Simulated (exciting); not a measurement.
# Core excitons at the Ag L₃ edge of AgClO3, part 2 of 3

How far do the exchange and direct terms reshape the Ag L₃ edge of AgClO3?

exciting sodium; X-ray absorption, core-level Bethe-Salpeter equation, exchange and statically screened direct term, Tamm-Dancoff, all-electron LAPW+lo LDA.

So far. Step 3 (A richer basis for the empty states): Against the first ground state the total energy moves by -14 meV an atom and the gap by -0.01 eV.

**4. Screening, kernels and BSE for Ag atom 1**

The absorber has 3 O at 2.59 Å and 6 O at 2.95 Å (9-fold, site symmetry 3m).

Input file input.xml:

```
<input>
  <title>AgClO3</title>
  <structure speciespath="." autormt="false" epslat="1.0e-5">
    <crystal>
      <basevect>5.1904352136 2.9966991678 5.5565946658</basevect>
      <basevect>-5.1904352136 2.9966991678 5.5565946658</basevect>
      <basevect>0.0000000000 -5.9933983355 5.5565946658</basevect>
    </crystal>
    <species speciesfile="Ag.xml" rmt="2.012">
      <atom coord="0.0233370000 0.0233370000 0.0233370000"/>
    </species>
    <species speciesfile="Cl.xml" rmt="1.388">
      <atom coord="0.5054840000 0.5054840000 0.5054840000"/>
    </species>
    <species speciesfile="O.xml" rmt="1.388">
      <atom coord="0.4230930000 0.4230930000 0.8649920000"/>
      <atom coord="0.4230930000 0.8649920000 0.4230930000"/>
      <atom coord="0.8649920000 0.4230930000 0.4230930000"/>
    </species>
  </structure>
  <groundstate do="skip" xctype="LDA_PW" ngridk="4 4 4" rgkmax="7" gmaxvr="15" nempty="8" swidth="0.001" maxscl="100" epsengy="1e-5"/>
  <xs xstype="BSE" ngridk="3 3 3" ngridq="3 3 3" vkloff="0.097 0.273 0.493" rgkmax="7" nempty="32" gqmax="3" lmaxapwwf="5" lmaxemat="3" broad="0.04410" tevout="true">
    <energywindow intv="120.188 121.805" points="439"/>
    <screening screentype="full" nempty="54"/>
    <BSE xas="true" xasspecies="1" xasatom="1" xasedge="L3" bsetype="singlet" nstlxas="1 28"/>
    <qpointset>
      <qpoint>0 0 0</qpoint>
    </qpointset>
    <plan>
      <doonly task="xsgeneigvec"/>
      <doonly task="writepmatxs"/>
      <doonly task="scrgeneigvec"/>
      <doonly task="scrwritepmat"/>
      <doonly task="screen"/>
      <doonly task="scrcoulint"/>
    </plan>
  </xs>
</input>
```

Input file input.xml for the exchange start (cutoff and plan only):

```
  gqmax="2"
  <plan>
    <doonly task="exccoulint"/>
  </plan>
```

Input file input.xml for the last start (plan only):

```
  <plan>
    <doonly task="bse"/>
  </plan>
```

Command:

```console
$ OMP_NUM_THREADS=1 mpirun -n 4 exciting
$ OMP_NUM_THREADS=1 mpirun -n 4 exciting
$ OMP_NUM_THREADS=4 exciting
```

Numbers of over 12 decimals in the logs are rounded to 6 here.

The log of the run:

```text
| EXCITING SODIUM started for task xsgeneigvec ( 301)                          =
One-shot GS runs for BSE calculations
One-shot GS runs for k+qmt/2 grids
Info(xsgeneigvec): Generating eigenvectors for Q-point      1
Info(xsgeneigvec): Generation of eigenvectors finished
| EXCITING SODIUM started for task writepmatxs ( 320)                          =
Info(writepmatxs): Momentum matrix elements finished
| EXCITING SODIUM started for task scrgeneigvec ( 401)                         =
One-shot GS runs for BSE calculations
One-shot GS runs for k+qmt/2 grids
Info(xsgeneigvec): Generating eigenvectors for Q-point      1
Using screening GS parameters.
Info(xsgeneigvec): Generation of eigenvectors finished
| EXCITING SODIUM started for task scrwritepmat ( 420)                         =
Info(writepmatxs): Momentum matrix elements finished
Info(scrwritepmat): Momentum matrix elements for screening finished
| EXCITING SODIUM started for task screen ( 430)                               =
Info(screenlauncher): Calculating screening for unshifted q-grid.
Info(screenlauncher): Number of q points:      10
Info(screenlauncher): lowest (partially)  unoccupied state:     23
Info(screenlauncher): highest (partially) occupied state  :     22
Info(screenlauncher): number of occupied states considered:   22
Info(screenlauncher): number of unoccupied states considered:   55
Info(screenlauncher): Starting loop over q-points
Info(screenlauncher): Screening for unshifted q-grid finished
Info(screenlauncher): Screening finished
| EXCITING SODIUM started for task scrcoulint ( 440)                           =
Info(scrcoulintlauncher): Setting up screened Coulomb interaction matrix W.
Info(scrcoulintlauncher): Using momentum transfer vectors from list :   1 to  1
Info(scrcoulintlauncher): Calculating screened Coulomb interaction matrix W
Info(scrcoulintlauncher): Momentum transfer list index: iqmt=  1
Info(scrcoulintlauncher): Momentum transfer: vqmtl=   0.000   0.000   0.000
Info(scrcoulintlauncher): Calculating RR block of W
Info(scrcoulint): Inspecting occupations...
Info(setranges_modxs): Number of non-reduced k-points:       27
Info(setranges_modxs): Number of states considered:       55
Info(setranges_modxs): Number of (partially) occupied states:       28
Info(setranges_modxs): Highest (partially) occupied states:       22
Info(setranges_modxs): Number of (partially) unoccupied states:       33
Info(setranges_modxs): Lowest (partially) unoccupied states:       23
Info(scrcoulint): Selecting transitions...
Info(select_transitions): Inspecting transitions in the  band interval:
  lowest occupied state:   7
  highest occupied state:  10
  lowest unoccupied state:  23
  highest unoccupied state:  50
  Opening gap with a scissor of:      0.000/H      0.000/eV
Info(select_transitions): Number of participating transitions:    3024
Info(scrcoulint): Size of file SCCLI will be about     0.070656 GB
Info(scrcoulint): Using q-grid
Info(scrcoulint): Number of reduced q-points:     10
Info(scrcoulint): Number of non-reduced q-points:     27
Info(scrcoulint): Calculating W(G1,G2,qr) fourier coefficients
Info(scrcoulint): Calculating W matrix elements
Info(scrcoulintlauncher): Screened coulomb interaction finished for iqmt=   1
| EXCITING SODIUM started for task exccoulint ( 441)                           =
Info(exccoulintlauncher): Setting up exchange interaction matrix V.
Info(exccoulintlauncher): Using momentum transfer vectors from list :   1 to  1
Info(exccoulintlauncher):Calculating exchange interaction matrix V
Info(exccoulintlauncher): Momentum transfer list index: iqmt=  1
Info(exccoulintlauncher): Momentum transfer: vqmtl=   0.000   0.000   0.000
Info(exccoulintlauncher): Calculating RR block of V
Info(exccoulint): Inspecting occupations...
Info(setranges_modxs): Number of non-reduced k-points:       27
Info(setranges_modxs): Number of states considered:       55
Info(setranges_modxs): Number of (partially) occupied states:       28
Info(setranges_modxs): Highest (partially) occupied states:       22
Info(setranges_modxs): Number of (partially) unoccupied states:       33
Info(setranges_modxs): Lowest (partially) unoccupied states:       23
Info(exccoulint): Selecting transitions...
Info(select_transitions): Inspecting transitions in the  band interval:
  lowest occupied state:   7
  highest occupied state:  10
  lowest unoccupied state:  23
  highest unoccupied state:  50
  Opening gap with a scissor of:      0.000/H      0.000/eV
Info(select_transitions): Number of participating transitions:    3024
Info(exccoulint): Size of file EXCLI will be about     0.070656 GB
Info(exccoulint): Generating plane wave matrix elements for momentum transfer iqmt=   1
  Timing (in seconds)	   :     367.019
Info(exccoulint): Generating V matrix elements
Info(exccoulint): Zeroing Coulomb potential at G+qmt index:  1
Info(exccoulintlauncher): Exchange interaction finished for iqmt=   1
| EXCITING SODIUM started for task bse ( 445)                                  =
Info(bselauncher): Init time:    1.300664
Info(bselauncher): Setting up and diagonalizing BSE Hamiltonian.
Info(bselauncher): Using momentum transfer vectors from list :   1 to  1
Info(bselauncher): Distributing qmt-points over   1 processes.
Info(bselauncher): BSE type: singlet
Info(bselauncher): Momentum transfer list index: iqmt=  1
Info(bselauncher): Momentum transfer: vqmtl=   0.000   0.000   0.000
Info(bse): Inspecting occupations...
Info(setranges_modxs): Number of non-reduced k-points:       27
Info(setranges_modxs): Number of states considered:       55
Info(setranges_modxs): Number of (partially) occupied states:       28
Info(setranges_modxs): Highest (partially) occupied states:       22
Info(setranges_modxs): Number of (partially) unoccupied states:       33
Info(setranges_modxs): Lowest (partially) unoccupied states:       23
Info(select_transitions): Inspecting transitions in the  band interval:
  lowest occupied state:   7
  highest occupied state:  10
  lowest unoccupied state:  23
  highest unoccupied state:  50
  Opening gap with a scissor of:      0.000/H      0.000/eV
Info(select_transitions): Number of participating transitions:    3024
Info(bse): Selecting transitions...
Info(bse):bsegap (eV):  3282.816070
Info(bse): Assembling BSE matrix
  RR/RA blocks of global BSE-Hamiltonian:
  Size of the Hamiltonian:    3024
  Number of k-points:      27
  Distributing matrix to   1 processes
  Local matrix shape   3024 x  3024
Info(bse): max local RAM needed for BSE matrices ~     0.136265 GB
Info(setup_bse_block): Setting up RR part of hamiltonian
Info(setup_bse_block): Singlet spin state
Info(bse): Diagonalizing RR Hamiltonian (TDA)
Info(bse): Invoking Lapack routine ZHEEVR
      3024 eigen solutions found in the interval:
         i1=       1 i2=    3024
Info(bse): Writing excition energies and oscillator strengths to text file.
Info(makespectrum_dist): Making spectrum using formula for coupling with time reversed AR basis.
Info(makespectrum_dist): Using formalism for vanishing momentum transfer.
Info(writederived): Writing quantities derived from the macroscopic dielectric function.
Info(bselauncher): Spectrum finished for iqmt=  1
Info(bselauncher): All done for BSE type singlet
```

Elapsed: 13 min, on 4 MPI ranks of Intel Xeon at 2.70GHz, shared host.

Wall time by task: xsgeneigvec 21 s, writepmatxs 8.7 s, scrgeneigvec 17 s, scrwritepmat 9.3 s, screen 2.6 min, scrcoulint 2.6 min, exccoulint 6.2 min, bse 27 s.

The Ag L₃ spectrum of Ag atom 1 (energy from the Kohn–Sham onset, core level to the lowest empty state found on the meshes used, 3282.49 eV; the ground-state mesh sets it, and the shifted mesh has its lowest transition 0.32 eV above it; Im ε scaled to the maximum of the singlet run; cut below the end of the band set):

| E (eV) | isotropic | ε ⊥ c | ε ∥ c |
| --- | --- | --- | --- |
| -6.5 | 0.03 | 0.03 | 0.03 |
| -6.0 | 0.03 | 0.03 | 0.03 |
| -5.5 | 0.03 | 0.03 | 0.04 |
| -5.0 | 0.04 | 0.04 | 0.04 |
| -4.5 | 0.05 | 0.04 | 0.05 |
| -4.0 | 0.06 | 0.05 | 0.06 |
| -3.5 | 0.07 | 0.07 | 0.08 |
| -3.0 | 0.09 | 0.09 | 0.11 |
| -2.5 | 0.13 | 0.12 | 0.15 |
| -2.0 | 0.16 | 0.14 | 0.18 |
| -1.5 | 0.16 | 0.15 | 0.18 |
| -1.0 | 0.14 | 0.13 | 0.16 |
| -0.5 | 0.13 | 0.13 | 0.14 |
| 0.0 | 0.14 | 0.13 | 0.14 |
| 0.5 | 0.15 | 0.15 | 0.15 |
| 1.0 | 0.17 | 0.17 | 0.16 |
| 1.5 | 0.19 | 0.20 | 0.18 |
| 2.0 | 0.22 | 0.23 | 0.21 |
| 2.5 | 0.25 | 0.26 | 0.24 |
| 3.0 | 0.29 | 0.29 | 0.28 |
| 3.5 | 0.31 | 0.32 | 0.31 |
| 4.0 | 0.32 | 0.32 | 0.32 |
| 4.5 | 0.32 | 0.32 | 0.32 |
| 5.0 | 0.32 | 0.32 | 0.33 |
| 5.5 | 0.35 | 0.34 | 0.35 |
| 6.0 | 0.38 | 0.38 | 0.39 |
| 6.5 | 0.42 | 0.42 | 0.43 |
| 7.0 | 0.48 | 0.47 | 0.50 |
| 7.5 | 0.59 | 0.57 | 0.62 |
| 8.0 | 0.75 | 0.73 | 0.78 |
| 8.5 | 0.91 | 0.91 | 0.91 |
| 9.0 | 0.99 | 1.02 | 0.95 |
| 9.5 | 0.98 | 1.02 | 0.91 |
| 10.0 | 0.91 | 0.95 | 0.82 |
| 10.5 | 0.83 | 0.88 | 0.73 |
| 11.0 | 0.78 | 0.84 | 0.67 |
| 11.5 | 0.78 | 0.84 | 0.66 |
| 12.0 | 0.79 | 0.85 | 0.68 |
| 12.5 | 0.82 | 0.86 | 0.74 |
| 13.0 | 0.86 | 0.88 | 0.82 |
| 13.5 | 0.90 | 0.89 | 0.91 |
| 14.0 | 0.92 | 0.89 | 0.97 |
| 14.5 | 0.94 | 0.90 | 1.02 |
| 15.0 | 0.95 | 0.90 | 1.04 |
| 15.5 | 0.94 | 0.89 | 1.04 |
| 16.0 | 0.90 | 0.85 | 1.00 |
| 16.5 | 0.83 | 0.78 | 0.93 |
| 17.0 | 0.76 | 0.71 | 0.84 |
| 17.5 | 0.69 | 0.65 | 0.76 |
| 18.0 | 0.63 | 0.60 | 0.71 |
| 18.5 | 0.60 | 0.57 | 0.67 |
| 19.0 | 0.58 | 0.55 | 0.64 |
| 19.5 | 0.55 | 0.53 | 0.60 |
| 20.0 | 0.52 | 0.50 | 0.56 |
| 20.5 | 0.49 | 0.48 | 0.52 |

Maxima (height): -1.7 eV (0.16), 9.1 eV (1.00) and 15.0 eV (0.95).

The Hamiltonian has 3024 rows. The lowest groups of eigenvalues and the brightest ones, on the scale above (the program counts from the shifted mesh's onset, 0.32 eV higher). Core spinors bring spin-forbidden partners, so dark means forbidden by spin or by symmetry, and the shifted mesh splits states that symmetry would keep together:

| energy (eV) | states within 10 meV | relative strength |
| --- | --- | --- |
| -1.828 | 4 | 0.92 |
| -0.386 | 4 | 0.025 |
| -0.135 | 4 | 0.017 |
| 0.126 | 4 | 0.020 |
| 0.187 | 4 | 0.013 |
| 0.380 | 4 | 0.0056 |
| 8.174 | 4 | 1.00 |
| 8.452 | 4 | 0.41 |
| 8.477 | 4 | 0.41 |
| 8.682 | 4 | 0.36 |
| 8.791 | 4 | 0.35 |
| 13.276 | 4 | 0.32 |

**5. Independent particles**

input.xml, as its differences from that of step 4:

```diff
@@ -24,3 +24,3 @@
     <screening screentype="full" nempty="54"/>
-    <BSE xas="true" xasspecies="1" xasatom="1" xasedge="L3" bsetype="singlet" nstlxas="1 28"/>
+    <BSE xas="true" xasspecies="1" xasatom="1" xasedge="L3" bsetype="IP" nstlxas="1 28"/>
     <qpointset>
@@ -29,8 +29,3 @@
     <plan>
-      <doonly task="xsgeneigvec"/>
-      <doonly task="writepmatxs"/>
-      <doonly task="scrgeneigvec"/>
-      <doonly task="scrwritepmat"/>
-      <doonly task="screen"/>
-      <doonly task="scrcoulint"/>
+      <doonly task="bse"/>
     </plan>
```

Command:

```console
$ OMP_NUM_THREADS=4 exciting
```

The log of the run:

```text
| EXCITING SODIUM started for task bse ( 445)                                  =
Info(bselauncher): Init time:    1.269899
Info(bselauncher): Setting up and diagonalizing BSE Hamiltonian.
Info(bselauncher): Using momentum transfer vectors from list :   1 to  1
Info(bselauncher): Distributing qmt-points over   1 processes.
Info(bselauncher): BSE type: IP
Info(bselauncher): Momentum transfer list index: iqmt=  1
Info(bselauncher): Momentum transfer: vqmtl=   0.000   0.000   0.000
Info(bse): Inspecting occupations...
Info(setranges_modxs): Number of non-reduced k-points:       27
[...]
highest unoccupied state:  50
  Opening gap with a scissor of:      0.000/H      0.000/eV
Info(select_transitions): Number of participating transitions:    3024
Info(bse): Selecting transitions...
Info(bse):bsegap (eV):  3282.816070
Info(bse): IP requested, nothing much to do
Info(bse): Writing excition energies and oscillator strengths to text file.
Info(makespectrum_dist): Making spectrum using formula for coupling with time reversed AR basis.
Info(makespectrum_dist): Using formalism for vanishing momentum transfer.
Info(writederived): Writing quantities derived from the macroscopic dielectric function.
Info(bselauncher): Spectrum finished for iqmt=  1
Info(bselauncher): All done for BSE type IP
```

Run time: 3 s. Hardware: 4 threads.

Maxima (height): 11.2 eV (0.69) and 18.1 eV (1.03). Against the singlet run the r.m.s. difference is 41 %. Moving the earlier curve by +3.3 eV leaves 17 %. The highest maximum lies at 18.1 eV (1.03), against 9.1 eV (1.00).

**6. Exchange alone**

input.xml, as its differences from that of step 5:

```diff
@@ -24,3 +24,3 @@
     <screening screentype="full" nempty="54"/>
-    <BSE xas="true" xasspecies="1" xasatom="1" xasedge="L3" bsetype="IP" nstlxas="1 28"/>
+    <BSE xas="true" xasspecies="1" xasatom="1" xasedge="L3" bsetype="RPA" nstlxas="1 28"/>
     <qpointset>
```

Command:

```console
$ OMP_NUM_THREADS=4 exciting
```

The log of the run:

```text
| EXCITING SODIUM started for task bse ( 445)                                  =
Info(bselauncher): Init time:    1.200065
Info(bselauncher): Setting up and diagonalizing BSE Hamiltonian.
Info(bselauncher): Using momentum transfer vectors from list :   1 to  1
Info(bselauncher): Distributing qmt-points over   1 processes.
Info(bselauncher): BSE type: RPA
Info(bselauncher): Momentum transfer list index: iqmt=  1
Info(bselauncher): Momentum transfer: vqmtl=   0.000   0.000   0.000
Info(bse): Inspecting occupations...
Info(setranges_modxs): Number of non-reduced k-points:       27
[...]
Info(setup_bse_block): Setting up RR part of hamiltonian
Info(setup_bse_block): Using RPA approximation
Info(bse): Diagonalizing RR Hamiltonian (TDA)
Info(bse): Invoking Lapack routine ZHEEVR
      3024 eigen solutions found in the interval:
         i1=       1 i2=    3024
Info(bse): Writing excition energies and oscillator strengths to text file.
Info(makespectrum_dist): Making spectrum using formula for coupling with time reversed AR basis.
Info(makespectrum_dist): Using formalism for vanishing momentum transfer.
Info(writederived): Writing quantities derived from the macroscopic dielectric function.
Info(bselauncher): Spectrum finished for iqmt=  1
Info(bselauncher): All done for BSE type RPA
```

Elapsed: 33 s, on 4 threads.

Maxima (height): 11.2 eV (0.69) and 18.1 eV (1.03). The spectrum is that of the independent-particle run within 1 %.

**7. Local-field cutoff**

Changed against the first singlet run: cutoff of the screened term (bohr⁻¹) from 3 to 4.

input.xml, as its differences from that of step 6:

```diff
@@ -21,6 +21,6 @@
   <groundstate do="skip" xctype="LDA_PW" ngridk="4 4 4" rgkmax="7" gmaxvr="15" nempty="8" swidth="0.001" maxscl="100" epsengy="1e-5"/>
-  <xs xstype="BSE" ngridk="3 3 3" ngridq="3 3 3" vkloff="0.097 0.273 0.493" rgkmax="7" nempty="32" gqmax="3" lmaxapwwf="5" lmaxemat="3" broad="0.04410" tevout="true">
+  <xs xstype="BSE" ngridk="3 3 3" ngridq="3 3 3" vkloff="0.097 0.273 0.493" rgkmax="7" nempty="32" gqmax="4" lmaxapwwf="5" lmaxemat="3" broad="0.04410" tevout="true">
     <energywindow intv="120.188 121.805" points="439"/>
     <screening screentype="full" nempty="54"/>
-    <BSE xas="true" xasspecies="1" xasatom="1" xasedge="L3" bsetype="RPA" nstlxas="1 28"/>
+    <BSE xas="true" xasspecies="1" xasatom="1" xasedge="L3" bsetype="singlet" nstlxas="1 28"/>
     <qpointset>
@@ -29,3 +29,5 @@
     <plan>
-      <doonly task="bse"/>
+      <doonly task="xsgeneigvec"/>
+      <doonly task="screen"/>
+      <doonly task="scrcoulint"/>
     </plan>
```

Input file input.xml for the exchange start (cutoff and plan only):

```
  gqmax="2"
  <plan>
    <doonly task="exccoulint"/>
  </plan>
```

Input file input.xml for the last start (plan only):

```
  <plan>
    <doonly task="bse"/>
  </plan>
```

Command:

```console
$ OMP_NUM_THREADS=1 mpirun -n 4 exciting
$ OMP_NUM_THREADS=1 mpirun -n 4 exciting
$ OMP_NUM_THREADS=4 exciting
```

The log of the run:

```text
| EXCITING SODIUM started for task xsgeneigvec ( 301)                          =
One-shot GS runs for BSE calculations
One-shot GS runs for k+qmt/2 grids
Info(xsgeneigvec): Generating eigenvectors for Q-point      1
Info(xsgeneigvec): Generation of eigenvectors finished
| EXCITING SODIUM started for task screen ( 430)                               =
Info(screenlauncher): Calculating screening for unshifted q-grid.
Info(screenlauncher): Number of q points:      10
Info(screenlauncher): lowest (partially)  unoccupied state:     23
[...]
Info(setup_bse_block): Setting up RR part of hamiltonian
Info(setup_bse_block): Singlet spin state
Info(bse): Diagonalizing RR Hamiltonian (TDA)
Info(bse): Invoking Lapack routine ZHEEVR
      3024 eigen solutions found in the interval:
         i1=       1 i2=    3024
Info(bse): Writing excition energies and oscillator strengths to text file.
Info(makespectrum_dist): Making spectrum using formula for coupling with time reversed AR basis.
Info(makespectrum_dist): Using formalism for vanishing momentum transfer.
Info(writederived): Writing quantities derived from the macroscopic dielectric function.
Info(bselauncher): Spectrum finished for iqmt=  1
Info(bselauncher): All done for BSE type singlet
```

Run time: 23 min. Hardware: 4 MPI ranks.

Wall time by task: xsgeneigvec 21 s, screen 7.9 min, scrcoulint 8.6 min, exccoulint 5.6 min, bse 29 s.

Against the singlet run the r.m.s. difference is 1 %. The first bright state moves from -1.83 to -2.09 eV. 

| E (eV) | first run | this run |
| --- | --- | --- |
| -7.0 | 0.02 | 0.03 |
| -6.0 | 0.03 | 0.03 |
| -5.0 | 0.04 | 0.04 |
| -4.0 | 0.06 | 0.06 |
| -3.0 | 0.09 | 0.11 |
| -2.0 | 0.16 | 0.16 |
| -1.0 | 0.14 | 0.13 |
| 0.0 | 0.14 | 0.13 |
| 1.0 | 0.17 | 0.17 |
| 2.0 | 0.22 | 0.22 |
| 3.0 | 0.29 | 0.29 |
| 4.0 | 0.32 | 0.31 |
| 5.0 | 0.32 | 0.32 |
| 6.0 | 0.38 | 0.38 |
| 7.0 | 0.48 | 0.49 |
| 8.0 | 0.75 | 0.75 |
| 9.0 | 0.99 | 1.00 |
| 10.0 | 0.91 | 0.91 |
| 11.0 | 0.78 | 0.79 |
| 12.0 | 0.79 | 0.80 |
| 13.0 | 0.86 | 0.86 |
| 14.0 | 0.92 | 0.92 |
| 15.0 | 0.95 | 0.95 |
| 16.0 | 0.90 | 0.90 |
| 17.0 | 0.76 | 0.75 |
| 18.0 | 0.63 | 0.63 |
| 19.0 | 0.58 | 0.57 |
| 20.0 | 0.52 | 0.52 |

[end of part 2 of 3]

[Banner, clock and machine lines of the logs are left out without a mark of their own.]

[Logs are printed without paths, hosts, clocks, repeated set-up lines and the standing remarks that a program may print on its own settings, such as how far it seeks lower states.]

[Hosts, paths, dates, database ids (printed as entryN), source tags and the programs' standing remarks are cut or masked in the printed files.]
